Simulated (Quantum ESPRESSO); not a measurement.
# GaP (F-43m): functionals and potentials for phonons, part 5 of 6

Aim: how far do the phonons of GaP (F-43m) hang on the functional and the potentials?

Quantum ESPRESSO 7.5; DFT LDA, scalar-relativistic, plane waves, PseudoDojo norm-conserving pseudopotentials.

So far, gap on the k-mesh (eV): step 2 (a probe with smearing) 1.50; step 14 (self-consistent run for the response, PBE+D3(BJ), GBRV ultrasoft) 1.59; step 18 (a frozen mode, PBE+D3(BJ), GBRV ultrasoft) 1.52; step 19 (relaxation, Wu-Cohen GGA, GBRV ultrasoft) 1.45; step 20 (self-consistent run for the response, Wu-Cohen GGA, GBRV ultrasoft) 1.44.

**22. Modes with the sum rule, Wu-Cohen GGA, GBRV ultrasoft**

Level of this step: DFT Wu-Cohen GGA, scalar-relativistic, plane waves, GBRV ultrasoft pseudopotentials (Quantum ESPRESSO).

File dynmat.in:

```
&INPUT
  fildyn = 'g.dyn'
  asr    = 'simple'
  fileig = 'dynmat.eig'
  lperm  = .true.
/
```

Launch:

```
dynmat.x -in dynmat.in > dynmat.out
```

Output:

```text
[banners, grids, parts of the stress and lines that vanish by symmetry left out]
[banner, memory and clock lines left out]
Program DYNMAT v.7.5

     Reading Dynamical Matrix from file g.dyn
     ...Force constants read
     ...epsilon and Z* read
     A direction for q was not specified:TO-LO splitting will be absent

     Polarizability (A^3 units)
     multiply by 0.232310 for Clausius-Mossotti correction
        31.778947    0.000000   -0.000000
         0.000000   31.778947   -0.000000
[...]
IR activities are in (D/A)^2/amu units

# mode   [cm-1]    [THz]      IR
    1     -0.00   -0.0000    0.0000
    2     -0.00   -0.0000    0.0000
    3     -0.00   -0.0000    0.0000
    4    356.53   10.6886    4.8713
    5    356.53   10.6886    4.8713
    6    356.53   10.6886    4.8713

Electronic dielectric permittivity tensor (relative, adimensional)
[...]
... with zone-center polar mode contributions
[...]
0.000000   12.942775    0.000000
         0.000000    0.000000   12.942775
```

Elapsed: 0.45 s, on 1 thread of Arm Neoverse V1, shared host.

Numbers from this step:

```
mean static dielectric constant : 12.94
```

Unit eigenvectors of the mass-weighted matrix after the sum rule; no LO-TO term. The modes at Γ (shares of kinetic energy by element, %):

```tsv
mode	frequency (cm⁻¹)	symmetry	Ga %	P %
1	0.0	acoustic	69	31
2	0.0	acoustic	69	31
3	0.0	acoustic	69	31
4	356.5	T2	31	69
5	356.5	T2	31	69
6	356.5	T2	31	69
```

With Wu-Cohen GGA and GBRV ultrasoft the highest optical mode lies at 357 cm⁻¹, -2.4 % from the first level, in a cell 3.0 % larger.

**23. Check by a frozen phonon, Wu-Cohen GGA, GBRV ultrasoft**

The atoms are moved along one mode, by 0.015 Å at most in any Cartesian component, and the restoring forces give its frequency without the response code: a check of the response kernel of this functional.

File frozen.in:

```
&CONTROL
  calculation = 'scf'
  prefix      = 'x'
  outdir      = './tmp'
  pseudo_dir  = './pseudo'
  tprnfor     = .true.
/
&SYSTEM
  ibrav       = 2
  celldm(1)   = 10.28306623
  nat         = 2
  ntyp        = 2
  ecutwfc     = 45.0
  ecutrho     = 270.0
  input_dft   = 'wc'
  occupations = 'fixed'
  nbnd        = 14
/
&ELECTRONS
  conv_thr         = 1.0d-11
  mixing_beta      = 0.7
  electron_maxstep = 100
/
ATOMIC_SPECIES
 Ga     69.7230  Ga.upf
 P      30.9738  P.upf
ATOMIC_POSITIONS crystal
 Ga     0.001224563  -0.001224563  -0.001224563
 P      0.247243440   0.252756560   0.252756560
K_POINTS automatic
 12 12 12 0 0 0
```

Launch:

```
OMP_NUM_THREADS=1 mpirun -n 4 pw.x -nk 4 -in frozen.in > frozen.out
```

Output:

```text
[banners, grids, parts of the stress and lines that vanish by symmetry left out]
[banner, memory and clock lines left out]
Program PWSCF v.7.5

[...]
Exchange-correlation= WC
                           (   1   4  11   4   0   0   0)
[...]
kinetic-energy cutoff     =      45.0000  Ry
     charge density cutoff     =     270.0000  Ry
     scf convergence threshold =      1.0E-11
[...]
Exchange-correlation= WC
                           (   1   4  11   4   0   0   0)
[...]
4 Sym. Ops. (no inversion) found
[...]
number of k points=   280
[...]
End of self-consistent calculation
[...]
highest occupied, lowest unoccupied level (ev):     7.7595    9.1284
!    total energy              =    -430.67541975 Ry
[...]
convergence has been achieved in  14 iterations
[...]
atom    1 type  1   force =     0.00000000    0.00844361    0.00000000
     atom    2 type  2   force =     0.00000000   -0.00844361    0.00000000
     Total force =     0.011941     Total SCF correction =     0.000000

     XML data file, charge density, pseudopotentials, collected wavefunctions
```

Elapsed: 32 s, on 4 MPI ranks.

This step gave:

| Item | Value |
| --- | --- |
| gap on the k-mesh | 1.369 eV |
| frequency from the forces | 356.5 cm⁻¹ |
| frequency from linear response | 356.5 cm⁻¹ |

The forces give 356.5 cm⁻¹ against 356.5 cm⁻¹ from linear response after the sum rule.

**24. Relaxing the cell and atoms, vdW-DF-cx, GBRV ultrasoft**

The potential files stay those of the level before; they were made for another functional, which input_dft overrides.

This step: DFT vdW-DF-cx, scalar-relativistic, plane waves, GBRV ultrasoft pseudopotentials (Quantum ESPRESSO 7.5).

File relax.in:

```
&CONTROL
  calculation   = 'vc-relax'
  prefix        = 'x'
  outdir        = './tmp'
  pseudo_dir    = './pseudo'
  tprnfor       = .true.
  tstress       = .true.
  forc_conv_thr = 2.0d-05
  etot_conv_thr = 1.0d-07
  nstep         = 40
/
&SYSTEM
  ibrav       = 2
  celldm(1)   = 10.18089484
  nat         = 2
  ntyp        = 2
  ecutwfc     = 54
  ecutrho     = 324.0
  input_dft   = 'vdw-df-cx'
  occupations = 'fixed'
  nbnd        = 14
/
&ELECTRONS
  conv_thr         = 1.0d-11
  mixing_beta      = 0.7
  electron_maxstep = 100
/
&IONS
/
&CELL
  press_conv_thr = 0.2
/
ATOMIC_SPECIES
 Ga     69.7230  Ga.upf
 P      30.9738  P.upf
ATOMIC_POSITIONS crystal
 Ga     0.000000000   0.000000000   0.000000000
 P      0.250000000   0.250000000   0.250000000
K_POINTS automatic
 10 10 10 0 0 0
```

Launch:

```
OMP_NUM_THREADS=1 mpirun -n 4 pw.x -nk 4 -in relax.in > relax.out
```

Output:

```text
[banners, grids, parts of the stress and lines that vanish by symmetry left out]
[banner, memory and clock lines left out]
Program PWSCF v.7.5

[...]
Exchange-correlation= VDW-DF-CX
                           (   1   4  27   0   1   0   0)
[...]
kinetic-energy cutoff     =      54.0000  Ry
     charge density cutoff     =     324.0000  Ry
     scf convergence threshold =      1.0E-11
[...]
energy convergence thresh.=      1.0E-07
     force convergence thresh. =      2.0E-05
     press convergence thresh. =      2.0E-01
     Exchange-correlation= VDW-DF-CX
                           (   1   4  27   0   1   0   0)
[...]
24 Sym. Ops. (no inversion) found
[...]
number of k points=    47
[...]
End of self-consistent calculation
[...]
highest occupied, lowest unoccupied level (ev):     8.1407    9.6038
[...]
scf convergence threshold =      1.0E-13
[...]
press convergence thresh. =      2.0E-01
     Exchange-correlation= VDW-DF-CX
                           (   1   4  27   0   1   0   0)
[...]
24 Sym. Ops. (no inversion) found
[...]
number of k points=    47
[...]
c_bands:  1 eigenvalues not converged
     c_bands:  1 eigenvalues not converged
     c_bands:  1 eigenvalues not converged
[...]
End of self-consistent calculation
[...]
highest occupied, lowest unoccupied level (ev):     7.6928    9.2121
!    total energy              =    -430.22204734 Ry
[...]
convergence has been achieved in  17 iterations
[...]
atom    1 type  1   force =    -0.00000000   -0.00000000    0.00000000
     atom    2 type  2   force =    -0.00000000   -0.00000000    0.00000000
     Total force =     0.000000     Total SCF correction =     0.000000
[...]
total   stress  (Ry/bohr**3)                   (kbar)     P=        0.26
[...]
XML data file, charge density, pseudopotentials, collected wavefunctions
```

Elapsed: 78 s, on 4 MPI ranks; 5.2 min of CPU time.

Step by step:

```tsv
step	energy less that of the first step (eV)	largest force (eV/Å)	pressure (GPa)	volume (Å³)
1	0.0000	0.0000	2.99	39.09
2	-0.0085	0.0000	1.56	39.69
3	-0.0119	0.0000	0.10	40.36
4	-0.0119	0.0000	0.00	40.41
5	-0.0119	0.0000	0.00	40.41
6	-0.0124	0.0000	0.03	40.41
```

```tsv
conventional cell, symmetrised	before	after	change
a (Å)	5.387	5.447	+1.1 %
b (Å)	5.387	5.447	+1.1 %
c (Å)	5.387	5.447	+1.1 %
volume (Å³/atom)	19.55	20.20	+3.4 %
```

Final coordinates:

```xyz
2
Lattice="-2.7236 0.0000 2.7236 0.0000 2.7236 2.7236 -2.7236 2.7236 0.0000" Properties=species:S:1:pos:R:3 pbc="T T T"
Ga    0.0000    0.0000    0.0000
P    -1.3618    1.3618    1.3618
```

Numbers from this step:

* volume per atom: 20.20 Å³
* pressure: 0.02600 GPa
* gap on the k-mesh: 1.519 eV

The volume changes by +3.4 % from the cell with which this run began.

**25. Self-consistent run for the response, vdW-DF-cx, GBRV ultrasoft**

File scf.in:

```
&CONTROL
  calculation = 'scf'
  prefix      = 'x'
  outdir      = './tmp'
  pseudo_dir  = './pseudo'
  tprnfor     = .true.
  tstress     = .true.
/
&SYSTEM
  ibrav       = 2
  celldm(1)   = 10.29368716
  nat         = 2
  ntyp        = 2
  ecutwfc     = 45.0
  ecutrho     = 270.0
  input_dft   = 'vdw-df-cx'
  occupations = 'fixed'
  nbnd        = 14
/
&ELECTRONS
  conv_thr         = 1.0d-12
  mixing_beta      = 0.7
  electron_maxstep = 100
/
ATOMIC_SPECIES
 Ga     69.7230  Ga.upf
 P      30.9738  P.upf
ATOMIC_POSITIONS crystal
 Ga     0.000000000   0.000000000   0.000000000
 P      0.250000000   0.250000000   0.250000000
K_POINTS automatic
 12 12 12 0 0 0
```

Launch:

```
OMP_NUM_THREADS=1 mpirun -n 4 pw.x -nk 4 -in scf.in > scf.out
```

Output:

```text
[banners, grids, parts of the stress and lines that vanish by symmetry left out]
[banner, memory and clock lines left out]
Program PWSCF v.7.5

[...]
Exchange-correlation= VDW-DF-CX
                           (   1   4  27   0   1   0   0)
[...]
kinetic-energy cutoff     =      45.0000  Ry
     charge density cutoff     =     270.0000  Ry
     scf convergence threshold =      1.0E-12
[...]
Exchange-correlation= VDW-DF-CX
                           (   1   4  27   0   1   0   0)
[...]
24 Sym. Ops. (no inversion) found
[...]
number of k points=    72
[...]
End of self-consistent calculation
[...]
highest occupied, lowest unoccupied level (ev):     7.6928    9.2015
!    total energy              =    -430.22083592 Ry
[...]
convergence has been achieved in  16 iterations
[...]
atom    1 type  1   force =     0.00000000    0.00000000    0.00000000
     atom    2 type  2   force =     0.00000000    0.00000000    0.00000000
     Total force =     0.000000     Total SCF correction =     0.000000
[...]
total   stress  (Ry/bohr**3)                   (kbar)     P=       -4.39
[...]
XML data file, charge density, pseudopotentials, collected wavefunctions
```

Wall time 28 s (4 MPI ranks).

This step gave:

* pressure: -0.4390 GPa
* gap on the k-mesh: 1.509 eV

**26. Zone-centre response, vdW-DF-cx, GBRV ultrasoft**

It starts from a fresh copy of the ground state of step 25.

File ph.in:

```
phonons
&INPUTPH
  prefix = 'x'
  outdir = './tmp'
  fildyn = 'g.dyn'
  tr2_ph = 1.0d-18
  epsil  = .true.
/
0.000000000000 0.000000000000 0.000000000000
```

Launch:

```
OMP_NUM_THREADS=1 mpirun -n 4 ph.x -nk 4 -in ph.in > ph.out
```

Output:

```text
[banners, grids, parts of the stress and lines that vanish by symmetry left out]
[banner, memory and clock lines left out]
Program PHONON v.7.5

[...]
Exchange-correlation= VDW-DF-CX
                           (   1   4  27   0   1   0   0)
[...]
kinetic-energy cut-off    =      45.0000  Ry
     charge density cut-off    =     270.0000  Ry
     convergence threshold     =      1.0E-18
[...]
Exchange-correlation= VDW-DF-CX
                           (   1   4  27   0   1   0   0)
[...]
q = (   0.0000000   0.0000000   0.0000000 )
     25 Sym.Ops. (with q -> -q+G )
     G cutoff =  724.6795  (  20395 G-vectors)     FFT grid: ( 40, 40, 40)
     G cutoff =  483.1196  (  11113 G-vectors)  smooth grid: ( 32, 32, 32)
     number of k points=    72
[...]
Mode symmetry, T_d (-43m)  point group:
[...]
Dielectric constant
[...]
End of electric fields calculation
          Dielectric constant in cartesian axis
[...]
Ey  (        0.00000        2.15138       -0.00000 )
      Ez  (        0.00000        0.00000        2.15138 )
           atom    2  P     Mean Z*:       -2.15315
      Ex  (       -2.15315        0.00000       -0.00000 )
      Ey  (       -0.00000       -2.15315        0.00000 )
      Ez  (       -0.00000        0.00000       -2.15315 )
          Effective charges Sum: Mean:       -0.00176
[...]
Effective charges (d Force / dE) in cartesian axis with asr applied:
           atom    1  Ga    Mean Z*:        2.15226
[...]
atom    2  P     Mean Z*:       -2.15226
[...]
q = (    0.000000000   0.000000000   0.000000000 )
[...]
freq (    1) =       1.621145 [THz] =      54.075592 [cm-1]
     freq (    2) =       1.621145 [THz] =      54.075592 [cm-1]
     freq (    3) =       1.621145 [THz] =      54.075592 [cm-1]
     freq (    4) =      10.727819 [THz] =     357.841516 [cm-1]
     freq (    5) =      10.727819 [THz] =     357.841516 [cm-1]
     freq (    6) =      10.727819 [THz] =     357.841516 [cm-1]
[...]
Mode symmetry, T_d (-43m)  point group:
     freq (   1-   3) =         54.1  [cm-1]   --> T_2  G_15 P_4   I+R
     freq (   4-   6) =        357.8  [cm-1]   --> T_2  G_15 P_4   I+R
```

Run time: 4.2 min. Hardware: 4 MPI ranks; 17 min of CPU time.

Read from the output:

| Quantity | Value |
| --- | --- |
| miss of the charge sum rule | 0.001770 e |
| largest acoustic frequency at the zone centre before the sum rule | 54.08 cm⁻¹ |
| highest optical zone-centre mode (no LO-TO term) | 357.8 cm⁻¹ |
| lowest optical zone-centre mode | 357.8 cm⁻¹ |
| mean high-frequency dielectric constant | 10.89 |
| largest Born charge in size (third of the trace) | 2.153 e |

Born charge (rows field, columns displacement), before the sum rule (e), principal values of the symmetric part by kind of site:

```tsv
atom	atoms with these values	low	middle	high	mean
Ga1	1	2.15	2.15	2.15	2.15
P2	1	-2.15	-2.15	-2.15	-2.15
```

In full for Ga1:

```
2.15 0.00 0.00
0.00 2.15 0.00
0.00 0.00 2.15
```

The acoustic modes at Γ come out as far as 54.1 cm⁻¹ from zero, where they should vanish, a sizeable error of basis and grid or of the response kernel of this functional; the Born charges miss their sum rule by 0.0018 e, which is good.

**27. Zone-centre analysis, vdW-DF-cx, GBRV ultrasoft**

dynmat.in is that of step 22.

Launch:

```
dynmat.x -in dynmat.in > dynmat.out
```

Output:

```text
[banners, grids, parts of the stress and lines that vanish by symmetry left out]
[banner, memory and clock lines left out]
Program DYNMAT v.7.5

     Reading Dynamical Matrix from file g.dyn
     ...Force constants read
     ...epsilon and Z* read
     A direction for q was not specified:TO-LO splitting will be absent

     Polarizability (A^3 units)
     multiply by 0.232751 for Clausius-Mossotti correction
        31.798940    0.000000    0.000000
         0.000000   31.798940    0.000000
[...]
IR activities are in (D/A)^2/amu units

# mode   [cm-1]    [THz]      IR
    1     -0.00   -0.0000    0.0000
    2      0.00    0.0000    0.0000
    3      0.00    0.0000    0.0000
    4    355.49   10.6574    4.9832
    5    355.49   10.6574    4.9832
    6    355.49   10.6574    4.9832

Electronic dielectric permittivity tensor (relative, adimensional)
[...]
... with zone-center polar mode contributions
[...]
0.000000   12.970630    0.000000
         0.000000    0.000000   12.970630
```

Wall time 0.45 s (1 thread).

Read from the output:

* highest optical zone-centre mode (no LO-TO term): 355.5 cm⁻¹
* lowest optical zone-centre mode: 355.5 cm⁻¹
* mean static dielectric constant: 12.97

Unit eigenvectors of the mass-weighted matrix after the sum rule; no LO-TO term. Modes at Γ, with each element's share of the kinetic energy:

```tsv
mode	frequency (cm⁻¹)	symmetry	Ga %	P %
1	0.0	acoustic	69	31
2	0.0	acoustic	69	31
3	0.0	acoustic	69	31
4	355.5	T2	31	69
5	355.5	T2	31	69
6	355.5	T2	31	69
```

With vdW-DF-cx and GBRV ultrasoft the highest optical mode lies at 355 cm⁻¹, -2.6 % from the first level, in a cell 3.4 % larger.

**28. Check by a frozen phonon, vdW-DF-cx, GBRV ultrasoft**

The atoms are moved along one mode, by 0.015 Å at most in any Cartesian component, and the restoring forces give its frequency without the response code: a check of the response kernel of this functional.

Changes to frozen.in since step 23:

```diff
@@ -9,3 +9,3 @@
   ibrav       = 2
-  celldm(1)   = 10.28306623
+  celldm(1)   = 10.29368716
   nat         = 2
@@ -14,3 +14,3 @@
   ecutrho     = 270.0
-  input_dft   = 'wc'
+  input_dft   = 'vdw-df-cx'
   occupations = 'fixed'
@@ -27,4 +27,4 @@
 ATOMIC_POSITIONS crystal
- Ga     0.001224563  -0.001224563  -0.001224563
- P      0.247243440   0.252756560   0.252756560
+ Ga    -0.001223299  -0.001223299   0.001223299
+ P      0.252753716   0.252753716   0.247246284
 K_POINTS automatic
```

Launch:

```
OMP_NUM_THREADS=1 mpirun -n 4 pw.x -nk 4 -in frozen.in > frozen.out
```

Output:

```text
[banners, grids, parts of the stress and lines that vanish by symmetry left out]
[banner, memory and clock lines left out]
Program PWSCF v.7.5

[...]
Exchange-correlation= VDW-DF-CX
                           (   1   4  27   0   1   0   0)
[...]
kinetic-energy cutoff     =      45.0000  Ry
     charge density cutoff     =     270.0000  Ry
     scf convergence threshold =      1.0E-11
[...]
Exchange-correlation= VDW-DF-CX
                           (   1   4  27   0   1   0   0)
[...]
4 Sym. Ops. (no inversion) found
[...]
number of k points=   280
[...]
End of self-consistent calculation
[...]
highest occupied, lowest unoccupied level (ev):     7.7573    9.1959
!    total energy              =    -430.22066307 Ry
[...]
convergence has been achieved in  14 iterations
[...]
atom    1 type  1   force =     0.00000000    0.00000000    0.00847275
     atom    2 type  2   force =     0.00000000    0.00000000   -0.00847275
     Total force =     0.011982     Total SCF correction =     0.000000

     XML data file, charge density, pseudopotentials, collected wavefunctions
```

The job ended after 49 s (4 MPI ranks; 3.2 min of CPU time).

Read from the output:

| Property | Result |
| --- | --- |
| gap on the k-mesh | 1.439 eV |
| frequency from the forces | 357.1 cm⁻¹ |
| frequency from linear response | 355.5 cm⁻¹ |

The forces give 357.1 cm⁻¹ against 355.5 cm⁻¹ from linear response after the sum rule and 357.8 cm⁻¹ before it.

**29. Relaxing the cell and atoms, LDA, JTH PAW**

The potential files change with the level, under the same file names as before.

This step: DFT LDA, scalar-relativistic, plane waves, JTH PAW pseudopotentials (Quantum ESPRESSO 7.5).

Changes to relax.in since step 24:

```diff
@@ -16,7 +16,6 @@
   ntyp        = 2
-  ecutwfc     = 54
-  ecutrho     = 324.0
-  input_dft   = 'vdw-df-cx'
+  ecutwfc     = 60
+  ecutrho     = 300.0
   occupations = 'fixed'
-  nbnd        = 14
+  nbnd        = 11
 /
```

Launch:

```
OMP_NUM_THREADS=1 mpirun -n 4 pw.x -nk 4 -in relax.in > relax.out
```

Output:

```text
[banners, grids, parts of the stress and lines that vanish by symmetry left out]
[banner, memory and clock lines left out]
Program PWSCF v.7.5

[...]
kinetic-energy cutoff     =      60.0000  Ry
     charge density cutoff     =     300.0000  Ry
     scf convergence threshold =      1.0E-11
[...]
energy convergence thresh.=      1.0E-07
     force convergence thresh. =      2.0E-05
     press convergence thresh. =      2.0E-01
     Exchange-correlation= SLA PW NOGX NOGC
                           (   1   4   0   0   0   0   0)
[...]
24 Sym. Ops. (no inversion) found
[...]
number of k points=    47
[...]
End of self-consistent calculation
[...]
highest occupied, lowest unoccupied level (ev):     7.7479    9.1428
!    total energy              =    -325.69818728 Ry
[...]
convergence has been achieved in   9 iterations
[...]
charge density cutoff     =     300.0000  Ry
     scf convergence threshold =      1.0E-13
[...]
press convergence thresh. =      2.0E-01
     Exchange-correlation= SLA PW NOGX NOGC
                           (   1   4   0   0   0   0   0)
[...]
24 Sym. Ops. (no inversion) found
[...]
number of k points=    47
[...]
c_bands:  1 eigenvalues not converged
[...]
End of self-consistent calculation
[...]
highest occupied, lowest unoccupied level (ev):     7.7202    9.1186
!    total energy              =    -325.69819121 Ry
[...]
convergence has been achieved in  11 iterations
[...]
atom    1 type  1   force =     0.00000000    0.00000000   -0.00000000
     atom    2 type  2   force =    -0.00000000   -0.00000000    0.00000000
     Total force =     0.000000     Total SCF correction =     0.000000
[...]
total   stress  (Ry/bohr**3)                   (kbar)     P=        0.04
[...]
XML data file, charge density, pseudopotentials, collected wavefunctions
```

The job ended after 33 s (4 MPI ranks; 2.2 min of CPU time).

Little changed from the start: no atom moved by 0.005 Å and no cell edge by 0.1 %.

Read from the output:

```
volume per atom   : 19.59 Å³
pressure          : 0.004 GPa
gap on the k-mesh : 1.398 eV
```

The volume changes by +0.2 % from the cell with which this run began.

(Continued in part 6 of 6.)

[Host names and launcher messages were left out of these logs when they were recorded.]

[Logs are printed without paths, hosts, clocks, repeated set-up lines and the standing remarks that a program may print on its own settings, such as how far it seeks lower states.]

[Hosts, paths, dates, database ids (printed as entryN), source tags and the programs' standing remarks are cut or masked in the printed files.]
